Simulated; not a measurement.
Entries from a set of simulations; values are calculated unless marked as measured.

```json
{"subject": "Quasi-harmonic thermodynamics of MoS2 (P6_3/mmc)", "lattice_ang": [[3.1223, 0.0, 0.0], [-1.5611, 2.704, 0.0], [0.0, 0.0, 12.0769]], "atoms": [["Mo", 0.3333, 0.6667, 0.25], ["Mo", 0.6667, 0.3333, 0.75], ["S", 0.3333, 0.6667, 0.6213], ["S", 0.6667, 0.3333, 0.1213], ["S", 0.3333, 0.6667, 0.8787], ["S", 0.6667, 0.3333, 0.3787]], "method": "DFT LDA, scalar-relativistic, plane waves, PAW; PAW set soft_1", "program": "unnamed code", "settings_of_one_run": "cutoff 487.2 eV, 12×12×4 k-mesh, fixed occupations, search for lower states off, highest temperature 800 K, 3×3×1 q-mesh, PAW set soft 1", "cost": "4 runs, 1.7 min in all on 1 × NVIDIA GB200 with 18 threads of Arm Neoverse V2, shared host (the runs of this entry)", "notes": "The database entry behind the starting cell differs from later determinations by our own check (about 0.3 % long). The program’s warnings: thermal expansion settings. The program warned that the phonons of some cells were interpolated without the dipole term.", "results": {"settings_of_these_figures": "LDA, 487.2 eV, k 12×12×4, q 3×3×1", "volume_expansion_coefficient_at_298_k": "22.25 1e-6/K", "c_p_at_298_k": "20.86 J/mol-atom/K", "entropy_at_298_k": "20.60 J/mol-atom/K", "isothermal_bulk_modulus_at_298_k": "41.46 GPa", "grueneisen_parameter_at_298_k": "0.4576", "volume_at_298_k": "17.14 Å³/atom", "principal_linear_expansion_coefficients_at_298_k": "6.075, 6.075, 10.1 1e-6/K"}}
```

[Logs are printed without paths, hosts, clocks, repeated set-up lines and the standing remarks that a program may print on its own settings, such as how far it seeks lower states.]

[Hosts, paths, dates, database ids (printed as entryN), source tags and the programs' standing remarks are cut or masked in the printed files.]

[A step with changed settings may run another functional than the one named; its input shows which.]
